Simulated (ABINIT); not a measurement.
## CaF2 (Fluorite): changed settings of a GW run in ABINIT

What do changed inputs do to GW on CaF2 (Fluorite)?

Method: PBE and many-body steps on it, plane waves, in ABINIT 10.8.3.

## (1) Set-up

It takes space group Fm-3m (No. 225, cubic). The conventional cell has a = 5.462 Å, b = 5.462 Å, c = 5.462 Å, α = 90.00°, β = 90.00°, γ = 90.00°. Nearest to Ca lie 8 F at 2.37 Å. Nearest to F lie 4 Ca at 2.37 Å. Farther neighbours and most contacts between anions are not listed.

The cell and positions come from the Crystallography Open Database and are kept as given unless a step says otherwise.

## (2) Screening, 4×4×4 mesh, 87 bands, screening to 163.3 eV

This step: ABINIT 10.8.3; RPA screening on PBE, plane waves, norm-conserving pseudopotentials.

The RPA dielectric matrix is built and inverted for each q.

The input, run.abi:

```
acell 3*1.0 Angstrom
rprim 
  0.000000000000 2.731000000000 2.731000000000
  2.731000000000 0.000000000000 2.731000000000
  2.731000000000 2.731000000000 -0.000000000000
ntypat 2
znucl 20 9
natom 3
typat 1 2 2
xred 
  0.000000000000 0.000000000000 0.000000000000
  0.250000000000 0.250000000000 0.250000000000
  0.750000000000 0.750000000000 0.750000000000
pp_dirpath "pseudos"
pseudos "Ca.upf, F.upf"
ecut 36
ngkpt 4 4 4
nshiftk 1
shiftk 0 0 0
kptopt 1
chksymbreak 0
istwfk *1
occopt 1
irdwfk 1
optdriver 3
nband 87
ecuteps 6
inclvkb 2
awtr 1
symchi 1
indata_prefix "in"
outdata_prefix "out"
tmpdata_prefix "tmp"
```

Run with:

```console
> OMP_NUM_THREADS=1 mpirun -n 4 abinit run.abi > log
```

Output:

```text
.Version 10.8.3 of ABINIT. v10.8.2 released Aug 2026.

 Symmetries : space group Fm -3 m (#225); Bravais cF (face-center cubic)
[... echo of the input left out ...]
== DATASET  1 ==================================================================
-   mpi_nproc: 4, omp_nthreads: 1 (-1 if OMP is not activated)

--- !DatasetInfo
iteration_state: {dtset: 1, }
dimensions: {natom: 3, nkpt: 8, mband: 87, nsppol: 1, nspinor: 1, nspden: 1, mpw: 2874, }
cutoff_energies: {ecut:  36.0, pawecutdg:  -1.0, }
electrons: {nelect:   2.40000000E+01, charge:   0.00000000E+00, occopt:   1.00000000E+00, tsmear:   1.00000000E-02, }

 SCREENING: Calculation of the susceptibility and dielectric matrices

 Based on a program developped by R.W. Godby, V. Olevano, G. Onida, and L. Reining.
 Incorporated in ABINIT by V. Olevano, G.-M. Rignanese, and M. Torrent.
.Using double precision arithmetic ; gwpc =  8

[... cell and pseudopotentials left out ...]
--------------------------------------------------------------------------------

 ==== K-mesh for the wavefunctions ====
 Number of points in the irreducible wedge :     8
[... list of points left out ...]
 Together with 48 symmetry operations and time-reversal symmetry
 yields    64 points in the full Brillouin Zone.

 ==== Q-mesh for the screening function ====
 Number of points in the irreducible wedge :     8
[... list of points left out ...]
 Together with 48 symmetry operations and time-reversal symmetry
 yields    64 points in the full Brillouin Zone.

 setmesh: FFT mesh size selected  =    27x   27x   27
          total number of points  =        19683

 vcoul_init : cutoff-mode = AUXILIARY_FUNCTION
 q-points for optical limit:   1
     1)      0.000010    0.000020    0.000030

- screening: taking advantage of time-reversal symmetry
- Maximum band index for partially occupied states nbvw = 12
- Remaining bands to be divided among processors   nbcw = 75
- Number of bands treated by each node ~18

 Number of electrons calculated from density =   24.0000; Expected =   24.0000
 average of density, n =  0.087301
 r_s =    1.3984
 omega_plasma =   28.5013 [eV]

 calculating chi0 at frequencies [eV] :
  1    0.000000E+00    0.000000E+00
  2    0.000000E+00    2.850135E+01

--------------------------------------------------------------------------------
  q-point number  1        q = ( 0.000000, 0.000000, 0.000000) [r.l.u.]
--------------------------------------------------------------------------------
[... chi0 elements left out ...]
 For q-point:  0.000010 0.000020 0.000030
  dielectric constant =   2.1784
  dielectric constant without local fields =   2.3578

  Average fulfillment of the sum rule on Im[epsilon] for q-point    1 :     57.54  [%]
[... wings left out ...]
  q-point number  2        q = ( 0.250000, 0.000000, 0.000000) [r.l.u.]
--------------------------------------------------------------------------------
[... chi0 elements left out ...]
  Average fulfillment of the sum rule on Im[epsilon] for q-point    2 :     68.96  [%]

 [... 6 further q-points ...]
```

Run time: 19 s. Hardware: 4 MPI ranks of Arm Neoverse V1, shared host; peak memory 0.68 GiB; 77 s of CPU time.

This step gave:

```
ε∞ with local fields, on this mesh, along the program's q direction : 2.178
the same without local fields                                       : 2.358
plasma frequency                                                    : 28.50 eV
plane waves in the screening matrix                                 : 181
```

Local fields lower ε∞ by 8 %. On a Γ-centred mesh this coarse the value itself is usually too large, while a short band sum pulls it down.

## (3) Base

The self-energy is evaluated for the states that the input lists, and the levels follow from it, in one-shot runs by the linearised quasiparticle equation.

This step: G0W0 on PBE, plane waves, norm-conserving pseudopotentials.

Edit run.abi of step 2 so:

```diff
@@ -24,8 +24,17 @@
 irdwfk 1
-optdriver 3
+optdriver 4
 nband 87
+gwcalctyp 0
+ecutsigx 36
+symsigma 1
+nkptgw 2
+kptgw 
+  0.5000000000 0.5000000000 0.0000000000
+  0.0000000000 0.0000000000 0.0000000000
+bdgw 
+  10 14
+  10 15
 ecuteps 6
-inclvkb 2
-awtr 1
-symchi 1
+irdscr 1
+ppmodel 1
 indata_prefix "in"
```

Output:

```text
.Version 10.8.3 of ABINIT. v10.8.2 released Aug 2026.

 Symmetries : space group Fm -3 m (#225); Bravais cF (face-center cubic)
[... echo of the input left out ...]
== DATASET  1 ==================================================================
-   mpi_nproc: 4, omp_nthreads: 1 (-1 if OMP is not activated)

--- !DatasetInfo
iteration_state: {dtset: 1, }
dimensions: {natom: 3, nkpt: 8, mband: 87, nsppol: 1, nspinor: 1, nspden: 1, mpw: 2874, }
cutoff_energies: {ecut:  36.0, pawecutdg:  -1.0, }
electrons: {nelect:   2.40000000E+01, charge:   0.00000000E+00, occopt:   1.00000000E+00, tsmear:   1.00000000E-02, }

 SIGMA: Calculation of the GW corrections

 Based on a program developped by R.W. Godby, V. Olevano, G. Onida, and L. Reining.
 Incorporated in ABINIT by V. Olevano, G.-M. Rignanese, and M. Torrent.
.Using double precision arithmetic ; gwpc =  8

[... cell and pseudopotentials left out ...]
--------------------------------------------------------------------------------

 ==== K-mesh for the wavefunctions ====
 Number of points in the irreducible wedge :     8
[... list of points left out ...]
 Together with 48 symmetry operations and time-reversal symmetry
 yields    64 points in the full Brillouin Zone.

 ==== Q-mesh for screening function ====
 Number of points in the irreducible wedge :     8
[... list of points left out ...]
 Together with 48 symmetry operations and time-reversal symmetry
 yields    64 points in the full Brillouin Zone.

 vcoul_init : cutoff-mode = AUXILIARY_FUNCTION
 q-points for optical limit:   1
     1)      0.000010    0.000020    0.000030
 setmesh: FFT mesh size selected  =    40x   40x   40
          total number of points  =        64000

 Number of electrons calculated from density =   24.0000; Expected =   24.0000
 average of density, n =  0.087301
 r_s =    1.3984
 omega_plasma =   28.5013 [eV]

 === KS Band Gaps ===
  >>>> For spin  1
   Minimum direct gap =   7.5850 [eV], located at k-point      :   0.0000  0.0000  0.0000
   Fundamental gap    =   7.3322 [eV], Top of valence bands at :   0.5000  0.5000  0.0000
                                       Bottom of conduction at :   0.0000  0.0000  0.0000
 SIGMA fundamental parameters:
 PLASMON POLE MODEL  1
 number of plane-waves for SigmaX                 2741
 number of plane-waves for SigmaC and W            181
 number of plane-waves for wavefunctions          2741
 number of bands                                    87
 number of independent spin polarizations            1
 number of spinorial components                      1
 number of k-points in IBZ                           8
 number of q-points in IBZ                           8
 number of symmetry operations                      48
 number of k-points in BZ                           64
 number of q-points in BZ                           64
 number of frequencies for dSigma/dE                 9
 frequency step for dSigma/dE [eV]                0.25
 number of omega for Sigma on real axis              0
 max omega for Sigma on real axis  [eV]           0.00
 zcut for avoiding poles [eV]                     0.10

 EPSILON^-1 parameters (SCR file):
 dimension of the eps^-1 matrix on file            181
 dimension of the eps^-1 matrix used               181
 number of plane-waves for wavefunctions          2741
 number of bands                                    87
 number of q-points in IBZ                           8
 number of frequencies                               2
 number of real frequencies                          1
 number of imag frequencies                          1

 matrix elements of self-energy operator (all in [eV])

 Perturbative Calculation

--- !SelfEnergy_ee
iteration_state: {dtset: 1, }
kpoint     : [   0.500,    0.500,    0.000, ]
spin       : 1
KS_gap     :    8.145
QP_gap     :   12.513
Delta_QP_KS:    4.368
data: !SigmaeeData |
     Band     E0 <VxcDFT>   SigX SigC(E0)      Z dSigC/dE  Sig(E)    E-E0       E
       10   0.851 -22.573 -30.056   5.070   0.818  -0.223 -24.546  -1.973  -1.122
       11   0.851 -22.573 -30.056   5.070   0.818  -0.223 -24.546  -1.973  -1.122
       12   1.210 -23.182 -30.691   5.160   0.817  -0.224 -25.101  -1.919  -0.710
       13   9.354 -13.312  -7.380  -3.143   0.878  -0.139 -10.863   2.449  11.803
       14  10.751 -15.901  -8.397  -3.697   0.874  -0.144 -12.573   3.328  14.079

--- !SelfEnergy_ee
iteration_state: {dtset: 1, }
kpoint     : [   0.000,    0.000,    0.000, ]
spin       : 1
KS_gap     :    7.585
QP_gap     :   10.561
Delta_QP_KS:    2.976
data: !SigmaeeData |
     Band     E0 <VxcDFT>   SigX SigC(E0)      Z dSigC/dE  Sig(E)    E-E0       E
       10   0.957 -22.744 -30.279   5.101   0.818  -0.223 -24.735  -1.991  -1.034
       11   0.957 -22.744 -30.279   5.101   0.818  -0.223 -24.735  -1.991  -1.034
       12   0.957 -22.744 -30.279   5.101   0.818  -0.223 -24.735  -1.991  -1.034
       13   8.542  -9.286  -5.096  -3.085   0.891  -0.122  -8.301   0.985   9.527
       14  10.399 -14.763  -7.258  -3.753   0.876  -0.142 -11.476   3.286  13.686
       15  10.399 -14.763  -7.258  -3.753   0.876  -0.142 -11.476   3.286  13.686

== END DATASET(S) ==============================================================
================================================================================

 -outvars: echo values of variables after computation  --------
           etotal      0.0000000000E+00
            nband          87
             nkpt           8
          spgroup         225
 [... the other variables as echoed above ...]

 Calculation completed.
```

Wall time 7.2 s (4 MPI ranks); peak memory 0.65 GiB.

Numbers from this step:

| Property | Result |
| --- | --- |
| G0W0 gap on the points computed | 10.24 eV |
| starting gap on the mesh | 7.332 eV |
| k of the valence top | 0.5, 0.5, 0 |
| k of the conduction bottom | 0, 0, 0 |
| Z at the valence top | 0.817 |
| Z at the conduction bottom | 0.891 |
| least direct G0W0 gap on the computed points | 10.56 eV |

The gap on the mesh goes from 7.33 eV to 10.24 eV, a correction of +2.90 eV.

## (4) Scissors in G

Edit run.abi of step 3 so:

```diff
@@ -39,2 +39,3 @@
 ppmodel 1
+mbpt_sciss 0.5 eV
 indata_prefix "in"
```

Output:

```text
.Version 10.8.3 of ABINIT. v10.8.2 released Aug 2026.

 Symmetries : space group Fm -3 m (#225); Bravais cF (face-center cubic)
[... echo of the input left out ...]
== DATASET  1 ==================================================================
-   mpi_nproc: 4, omp_nthreads: 1 (-1 if OMP is not activated)

--- !DatasetInfo
iteration_state: {dtset: 1, }
dimensions: {natom: 3, nkpt: 8, mband: 87, nsppol: 1, nspinor: 1, nspden: 1, mpw: 2874, }
cutoff_energies: {ecut:  36.0, pawecutdg:  -1.0, }
electrons: {nelect:   2.40000000E+01, charge:   0.00000000E+00, occopt:   1.00000000E+00, tsmear:   1.00000000E-02, }

 SIGMA: Calculation of the GW corrections

 Based on a program developped by R.W. Godby, V. Olevano, G. Onida, and L. Reining.
 Incorporated in ABINIT by V. Olevano, G.-M. Rignanese, and M. Torrent.
.Using double precision arithmetic ; gwpc =  8

[... cell and pseudopotentials left out ...]
--------------------------------------------------------------------------------

 ==== K-mesh for the wavefunctions ====
 Number of points in the irreducible wedge :     8
[... list of points left out ...]
 Together with 48 symmetry operations and time-reversal symmetry
 yields    64 points in the full Brillouin Zone.

 ==== Q-mesh for screening function ====
 Number of points in the irreducible wedge :     8
[... list of points left out ...]
 Together with 48 symmetry operations and time-reversal symmetry
 yields    64 points in the full Brillouin Zone.

 vcoul_init : cutoff-mode = AUXILIARY_FUNCTION
 q-points for optical limit:   1
     1)      0.000010    0.000020    0.000030
 setmesh: FFT mesh size selected  =    40x   40x   40
          total number of points  =        64000

 Number of electrons calculated from density =   24.0000; Expected =   24.0000
[...]
max omega for Sigma on real axis  [eV]           0.00
 zcut for avoiding poles [eV]                     0.10
 scissor energy [eV]                              0.50

 EPSILON^-1 parameters (SCR file):
 dimension of the eps^-1 matrix on file            181
 dimension of the eps^-1 matrix used               181
 number of plane-waves for wavefunctions          2741
 number of bands                                    87
 number of q-points in IBZ                           8
 number of frequencies                               2
 number of real frequencies                          1
 number of imag frequencies                          1

 matrix elements of self-energy operator (all in [eV])

 Perturbative Calculation

--- !SelfEnergy_ee
iteration_state: {dtset: 1, }
kpoint     : [   0.500,    0.500,    0.000, ]
spin       : 1
KS_gap     :    8.145
QP_gap     :   12.558
Delta_QP_KS:    4.413
data: !SigmaeeData |
     Band     E0 <VxcDFT>   SigX SigC(E0)      Z dSigC/dE  Sig(E)    E-E0       E
       10   0.851 -22.573 -30.056   5.081   0.818  -0.222 -24.538  -1.965  -1.114
       11   0.851 -22.573 -30.056   5.081   0.818  -0.222 -24.538  -1.965  -1.114
       12   1.210 -23.182 -30.691   5.171   0.817  -0.223 -25.093  -1.911  -0.701
[...]
--- !SelfEnergy_ee
iteration_state: {dtset: 1, }
kpoint     : [   0.000,    0.000,    0.000, ]
spin       : 1
KS_gap     :    7.585
QP_gap     :   10.602
Delta_QP_KS:    3.017
data: !SigmaeeData |
     Band     E0 <VxcDFT>   SigX SigC(E0)      Z dSigC/dE  Sig(E)    E-E0       E
[...]
14  10.399 -14.763  -7.258  -3.759   0.876  -0.141 -11.419   3.344  13.743
       15  10.399 -14.763  -7.258  -3.759   0.876  -0.141 -11.419   3.344  13.743

== END DATASET(S) ==============================================================
================================================================================

 -outvars: echo values of variables after computation  --------
           etotal      0.0000000000E+00
            nband          87
             nkpt           8
          spgroup         225
 [... the other variables as echoed above ...]

 Calculation completed.
```

Wall time 7 s (4 MPI ranks); peak memory 0.65 GiB.

Numbers from this step:

- G0W0 gap on the points computed: 10.28 eV
- starting gap on the mesh: 7.332 eV
- k of the valence top: 0.5, 0.5, 0
- k of the conduction bottom: 0, 0, 0
- Z at the valence top: 0.817
- Z at the conduction bottom: 0.892
- least direct G0W0 gap on the computed points: 10.60 eV

## (5) Broadening of the poles

Edit run.abi of step 4 so:

```diff
@@ -39,3 +39,3 @@
 ppmodel 1
-mbpt_sciss 0.5 eV
+zcut 0.01 eV
 indata_prefix "in"
```

Output:

```text
.Version 10.8.3 of ABINIT. v10.8.2 released Aug 2026.

 Symmetries : space group Fm -3 m (#225); Bravais cF (face-center cubic)
[... echo of the input left out ...]
== DATASET  1 ==================================================================
-   mpi_nproc: 4, omp_nthreads: 1 (-1 if OMP is not activated)

--- !DatasetInfo
iteration_state: {dtset: 1, }
dimensions: {natom: 3, nkpt: 8, mband: 87, nsppol: 1, nspinor: 1, nspden: 1, mpw: 2874, }
cutoff_energies: {ecut:  36.0, pawecutdg:  -1.0, }
[...]
Band     E0 <VxcDFT>   SigX SigC(E0)      Z dSigC/dE  Sig(E)    E-E0       E
[...]
14  10.399 -14.763  -7.258  -3.753   0.876  -0.142 -11.477   3.286  13.686
       15  10.399 -14.763  -7.258  -3.753   0.876  -0.142 -11.477   3.286  13.686

== END DATASET(S) ==============================================================
================================================================================

 -outvars: echo values of variables after computation  --------
           etotal      0.0000000000E+00
            nband          87
             nkpt           8
          spgroup         225
 [... the other variables as echoed above ...]

 Calculation completed.
```

The job ended after 7.1 s (4 MPI ranks; peak memory 0.65 GiB; 28 s of CPU time).

This step gave:

```
G0W0 gap on the points computed              : 10.24 eV
starting gap on the mesh                     : 7.332 eV
k of the valence top                         : 0.5, 0.5, 0
k of the conduction bottom                   : 0, 0, 0
least direct G0W0 gap on the computed points : 10.56 eV
```

Against G0W0 in ABINIT (4×4×4 mesh, 87 bands, screening to 163.3 eV, Godby-Needs plasmon pole), the gap moves by +0.000 eV.

## (6) No symmetry in the self-energy

Edit run.abi of step 5 so:

```diff
@@ -28,3 +28,3 @@
 ecutsigx 36
-symsigma 1
+symsigma 0
 nkptgw 2
@@ -39,3 +39,2 @@
 ppmodel 1
-zcut 0.01 eV
 indata_prefix "in"
```

Output:

```text
.Version 10.8.3 of ABINIT. v10.8.2 released Aug 2026.

 Symmetries : space group Fm -3 m (#225); Bravais cF (face-center cubic)
[... echo of the input left out ...]
== DATASET  1 ==================================================================
-   mpi_nproc: 4, omp_nthreads: 1 (-1 if OMP is not activated)

--- !DatasetInfo
iteration_state: {dtset: 1, }
dimensions: {natom: 3, nkpt: 8, mband: 87, nsppol: 1, nspinor: 1, nspden: 1, mpw: 2874, }
cutoff_energies: {ecut:  36.0, pawecutdg:  -1.0, }
[...]
Band     E0 <VxcDFT>   SigX SigC(E0)      Z dSigC/dE  Sig(E)    E-E0       E
[...]
14  10.399 -14.763  -7.258  -3.754   0.876  -0.142 -11.477   3.286  13.685
       15  10.399 -14.763  -7.258  -3.753   0.876  -0.142 -11.476   3.287  13.686

== END DATASET(S) ==============================================================
================================================================================

 -outvars: echo values of variables after computation  --------
           etotal      0.0000000000E+00
            nband          87
             nkpt           8
          spgroup         225
 [... the other variables as echoed above ...]

 Calculation completed.
```

The job ended after 31 s (4 MPI ranks; peak memory 0.65 GiB).

Numbers from this step:

```yaml
g0w0_gap_on_the_points_computed: 10.24 eV
starting_gap_on_the_mesh: 7.332 eV
k_of_the_valence_top: 0.5, 0.5, 0
k_of_the_conduction_bottom: 0, 0, 0
least_direct_g0w0_gap_on_the_computed_points: 10.56 eV
```

Against G0W0 in ABINIT (4×4×4 mesh, 87 bands, screening to 163.3 eV, Godby-Needs plasmon pole), the gap moves by +0.000 eV.

(Continued in part 2 of 2.)

[Paths, hosts, dates, memory and timing lines, banners, echoed tables and standing remarks are left out of the program output.]

[Logs are printed without paths, hosts, clocks, repeated set-up lines and the standing remarks that a program may print on its own settings, such as how far it seeks lower states.]

[Runs of the session that timed out or met a known fault of the program may be left out.]

[Hosts, paths, dates, database ids (printed as entryN), source tags and the programs' standing remarks are cut or masked in the printed files.]

[G0W0 gaps are taken among the corrected bands and points alone; a level outside them can change the order at an edge.]

[Where the unnamed code stands beside ABINIT at settings called matched, ABINIT's density can come from a denser mesh and the files from another edition; pairs whose starting gaps differed by over 0.03 eV were left out, so agreement reads better than it is.]
